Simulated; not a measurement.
# How many bands does the GW gap of BaZrO3 (Pm-3m) need?

Wanted: a G0W0 gap for BaZrO3 (Pm-3m) that is converged in bands and cutoff, or an estimate of the limit.

Method: G0W0 on PBE, plane waves, PAW.

Report form: the programs' logs are mostly left out.

## (1) The structure

Symmetry: Pm-3m, No. 221, cubic system. The conventional cell has a = 4.191 Å, b = 4.191 Å, c = 4.191 Å, α = 90.00°, β = 90.00°, γ = 90.00°. Nearest to Ba lie 12 O at 2.96 Å. Zr has 6 O at 2.10 Å nearest. O has 2 Zr at 2.10 Å and 4 Ba at 2.96 Å nearest. Farther neighbours and most contacts between anions are not listed.

Structure file:

```cif
data_structure
_symmetry_space_group_name_H-M 'P 1'
_symmetry_Int_Tables_number 1
_cell_length_a 4.1913
_cell_length_b 4.1913
_cell_length_c 4.1913
_cell_angle_alpha 90.000
_cell_angle_beta 90.000
_cell_angle_gamma 90.000
_cell_volume 73.63
loop_
_atom_site_label
_atom_site_type_symbol
_atom_site_fract_x
_atom_site_fract_y
_atom_site_fract_z
_atom_site_occupancy
Ba1 Ba 0.00000 0.00000 0.00000 1
Zr2 Zr 0.50000 0.50000 0.50000 1
O3 O 0.00000 0.50000 0.50000 1
O4 O 0.50000 0.00000 0.50000 1
O5 O 0.50000 0.50000 0.00000 1
```

The cell and positions come from the Crystallography Open Database and are kept as given unless a step says otherwise. Spin-orbit coupling is left out unless a step names it. The default PAW set here is soft_2. Its files were made with PBE.

## (2) 77 empty bands, screening to 60 eV

Now the one-shot GW correction: screening in the RPA, then the self-energy of the levels asked for.

File input.yaml:

```yaml
crystal:
  lattice:
    - [4.19134, 0.0, 0.0]
    - [0.0, 4.19134, 0.0]
    - [0.0, 0.0, 4.19134]
  atoms:
    - { symbol: Ba, position: [0.0, 0.0, 0.0] }
    - { symbol: Zr, position: [0.5, 0.5, 0.5] }
    - { symbol: O, position: [0.0, 0.5, 0.5] }
    - { symbol: O, position: [0.5, 0.0, 0.5] }
    - { symbol: O, position: [0.5, 0.5, 0.0] }
kpoints:
  mp_grid: { grid: [4, 4, 4] }
hamiltonian:
  xc: pbe
scf:
  occupations: { method: fixed }
gw:
  n_empty_bands: 77
  ecut_chi: 60
  qp_bands: [v2, c2]
  qp_kpoints: band_edges
  screening: { model: contour_deformation }
```

Run with:

```console
> dft run input.yaml --threads 3 --pin off --max-ram 64512MiB --backend cuda --events-out ev --progress --plain --runs-dir out --devices 1 --max-vram 24GiB  # rebuilt from the run's record
```

Wall time 7 s (1 × NVIDIA H100 80GB HBM3 (shared by 3 runs) with 3 threads of AMD EPYC 7R13 (Zen 3), shared host); peak memory 1.1 GiB; 9 s of CPU time.

This step gave:

```
bands summed                                 : 97
RPA ε∞ on this mesh (eigenvalues)            : 4.791, 4.791, 4.791
plane waves in the screening matrix          : 81
q-points in the mesh                         : 64
G0W0 gap on the mesh                         : 4.677 eV
k of the valence top                         : -0.5, -0.5, -0.5
k of the conduction bottom                   : 0, 0, 0
starting gap on the mesh                     : 3.234 eV
Z at the valence top                         : 0.7545
Z at the conduction bottom                   : 0.8170
least direct G0W0 gap on the computed points : 4.857 eV
```

The gap on the mesh goes from 3.23 eV to 4.68 eV, a correction of +1.44 eV. Between the two edge states, bare exchange in place of the xc potential would open the gap by 10.68 eV, and correlation takes back 9.24 eV.

## (3) 219 empty bands, screening to 120 eV

Another rung: the empty bands reach about as high as the screening cutoff, so the two stay in balance.

Edit input.yaml of step 2 so:

```diff
@@ -18,4 +18,4 @@
 gw:
-  n_empty_bands: 77
-  ecut_chi: 60
+  n_empty_bands: 219
+  ecut_chi: 120
   qp_bands: [v2, c2]
```

Run time: 14 s. Hardware: 1 × NVIDIA H100 80GB HBM3 (shared by 3 runs) with 3 threads; peak memory 1.2 GiB.

Numbers from this step:

| Quantity | Value |
| --- | --- |
| bands summed | 239 |
| RPA ε∞ on this mesh (eigenvalues) | 4.747, 4.747, 4.747 |
| plane waves in the screening matrix | 251 |
| q-points in the mesh | 64 |
| G0W0 gap on the mesh | 4.619 eV |
| k of the valence top | -0.5, -0.5, -0.5 |
| k of the conduction bottom | 0, 0, 0 |
| starting gap on the mesh | 3.234 eV |
| Z at the valence top | 0.7463 |
| Z at the conduction bottom | 0.8131 |
| least direct G0W0 gap on the computed points | 4.840 eV |

Against the run with 4×4×4 mesh, 77 empty bands, screening to 60 eV, the gap moves by −0.06 eV.

## (4) 472 empty bands, screening to 200 eV

Edit input.yaml of step 3 so:

```diff
@@ -18,4 +18,4 @@
 gw:
-  n_empty_bands: 219
-  ecut_chi: 120
+  n_empty_bands: 472
+  ecut_chi: 200.0
   qp_bands: [v2, c2]
```

The job ended after 14 s (1 × NVIDIA H100 80GB HBM3 (shared by 3 runs) with 3 threads; peak memory 1.6 GiB; 15 s of CPU time).

This step gave:

```
bands summed                                 : 492
RPA ε∞ on this mesh (eigenvalues)            : 4.734, 4.734, 4.734
plane waves in the screening matrix          : 461
G0W0 gap on the mesh                         : 4.728 eV
k of the valence top                         : -0.5, -0.5, -0.5
k of the conduction bottom                   : 0, 0, 0
starting gap on the mesh                     : 3.234 eV
least direct G0W0 gap on the computed points : 4.978 eV
```

Against the run with 4×4×4 mesh, 219 empty bands, screening to 120 eV, the gap moves by +0.11 eV.

## (5) Changing the frequency model: 4×4×4 mesh, 219 empty bands, screening to 120 eV, plasmon pole

A plasmon pole stands in for the full frequency dependence of the screening; this run shows what that costs in accuracy. Bands and cutoff differ from the step before, so it is read against an earlier run that matches them.

Edit input.yaml of step 4 so:

```diff
@@ -18,6 +18,6 @@
 gw:
-  n_empty_bands: 472
-  ecut_chi: 200.0
+  n_empty_bands: 219
+  ecut_chi: 120
   qp_bands: [v2, c2]
   qp_kpoints: band_edges
-  screening: { model: contour_deformation }
+  screening: { model: godby_needs }
```

Wall time 9.7 s (1 × NVIDIA H100 80GB HBM3 (shared by 3 runs) with 3 threads); peak memory 1.3 GiB; 16 s of CPU time.

This step gave:

| Quantity | Value |
| --- | --- |
| bands summed | 239 |
| plasmon-pole fit frequency | 27.37 eV |
| RPA ε∞ on this mesh (eigenvalues) | 4.747, 4.747, 4.747 |
| plane waves in the screening matrix | 251 |
| G0W0 gap on the mesh | 4.586 eV |
| k of the valence top | -0.5, -0.5, -0.5 |
| k of the conduction bottom | 0, 0, 0 |
| starting gap on the mesh | 3.234 eV |
| least direct G0W0 gap on the computed points | 4.802 eV |

Against the run with 4×4×4 mesh, 219 empty bands, screening to 120 eV, the gap moves by −0.03 eV.

## (6) Changing the files: 4×4×4 mesh, 219 empty bands, screening to 120 eV, hard PAW files

Other atomic data (hard PAW) test the pseudisation: the cutoff goes from 420 to 930 eV, with the same valence electrons.

Edit input.yaml of step 5 so:

```diff
@@ -15,2 +15,3 @@
   xc: pbe
+  pseudopotentials: { kind: paw, source: dft }
 scf:
@@ -22,2 +23,2 @@
   qp_kpoints: band_edges
-  screening: { model: godby_needs }
+  screening: { model: contour_deformation }
```

Elapsed: 15 s, on 1 × NVIDIA H100 80GB HBM3 (shared by 3 runs) with 3 threads; peak memory 1.4 GiB; 19 s of CPU time.

This step gave:

```yaml
bands_summed: 239
rpa_eps_infinity_on_this_mesh_eigenvalues: 4.746, 4.746, 4.746
plane_waves_in_the_screening_matrix: 251
g0w0_gap_on_the_mesh: 4.616 eV
k_of_the_valence_top: -0.5, -0.5, -0.5
k_of_the_conduction_bottom: 0, 0, 0
starting_gap_on_the_mesh: 3.232 eV
least_direct_g0w0_gap_on_the_computed_points: 4.834 eV
```

Against the run with 4×4×4 mesh, 219 empty bands, screening to 120 eV, the gap moves by −0.003 eV.

## (7) Convergence and cost

Times are wall times on 1 × NVIDIA H100 80GB HBM3 (shared by 3 runs) with 3 threads of AMD EPYC 7R13 (Zen 3), shared host, good to a factor of about two.

```csv
mesh,files,frequency,bands summed,cutoff (eV),start (eV),G0W0 (eV),time,host memory (GiB)
4×4×4,default PAW,contour deformation,97,60,3.234,4.677,7 s,1.1
4×4×4,default PAW,contour deformation,239,120,3.234,4.619,14 s,1.2
4×4×4,default PAW,contour deformation,492,200,3.234,4.728,14 s,1.6
4×4×4,default PAW,plasmon pole,239,120,3.234,4.586,9.7 s,1.3
4×4×4,hard PAW,contour deformation,239,120,3.232,4.616,15 s,1.4
```

The parts of the quasiparticle energy at the two band edges (eV; QP = start + Σx + Σc − Vxc):

```csv
run,edge,start,Σx,Σc,Vxc,Z,QP
97 bands,valence top,9.83,-25.50,4.86,-20.42,0.75,9.62
97 bands,conduction bottom,13.07,-9.56,-4.38,-15.17,0.82,14.29
239 bands,valence top,9.83,-25.50,4.55,-20.42,0.75,9.31
239 bands,conduction bottom,13.07,-9.56,-4.74,-15.17,0.81,13.93
492 bands,valence top,9.83,-25.50,4.31,-20.42,0.74,9.07
492 bands,conduction bottom,13.07,-9.56,-4.88,-15.17,0.81,13.80
```

## (8) Results

| Item | Value |
| --- | --- |
| 97 bands, 60 eV | 4.677 eV |
| 239 bands, 120 eV | 4.619 eV |
| 492 bands, 200 eV | 4.728 eV |
| mesh and start | 4×4×4, PBE |

What this shows: From 97 to 492 bands the gap moves by +0.05 eV while the time grows 2.0-fold. Σc changes by −0.55 eV at the valence top and −0.49 eV at the conduction bottom, so the levels themselves move more than the gap between them. The gap turns back along the series, so no limit is drawn from it. The plasmon-pole model gives −0.03 eV against contour deformation, 2 % of the correction. Hard PAW files move the gap by −0.003 eV at equal bands and cutoff, −0.002 eV of it in the start. The 4×4×4 mesh is coarse for this cell (its supercell is 17 Å along the shortest edge). The RPA ε∞ on it, from the PBE start, is 4.73; such meshes misread the long-range screening, most where the gap is narrow. This is the ideal cubic cell; many perovskites, halides above all, are cubic only on average, and local tilts or off-centring can widen the gap. The many-body steps are scalar-relativistic: spin-orbit coupling is not in them.

[Paths, hosts, dates, memory and timing lines, banners, echoed tables and standing remarks are left out of the program output.]

[Logs are printed without paths, hosts, clocks, repeated set-up lines and the standing remarks that a program may print on its own settings, such as how far it seeks lower states.]

[Runs of the session that timed out or met a known fault of the program may be left out.]

[Cells called generated may have been cut or substituted from an entry of the Crystallography Open Database or the Materials Project.]

[Hosts, paths, dates, database ids (printed as entryN), source tags and the programs' standing remarks are cut or masked in the printed files.]
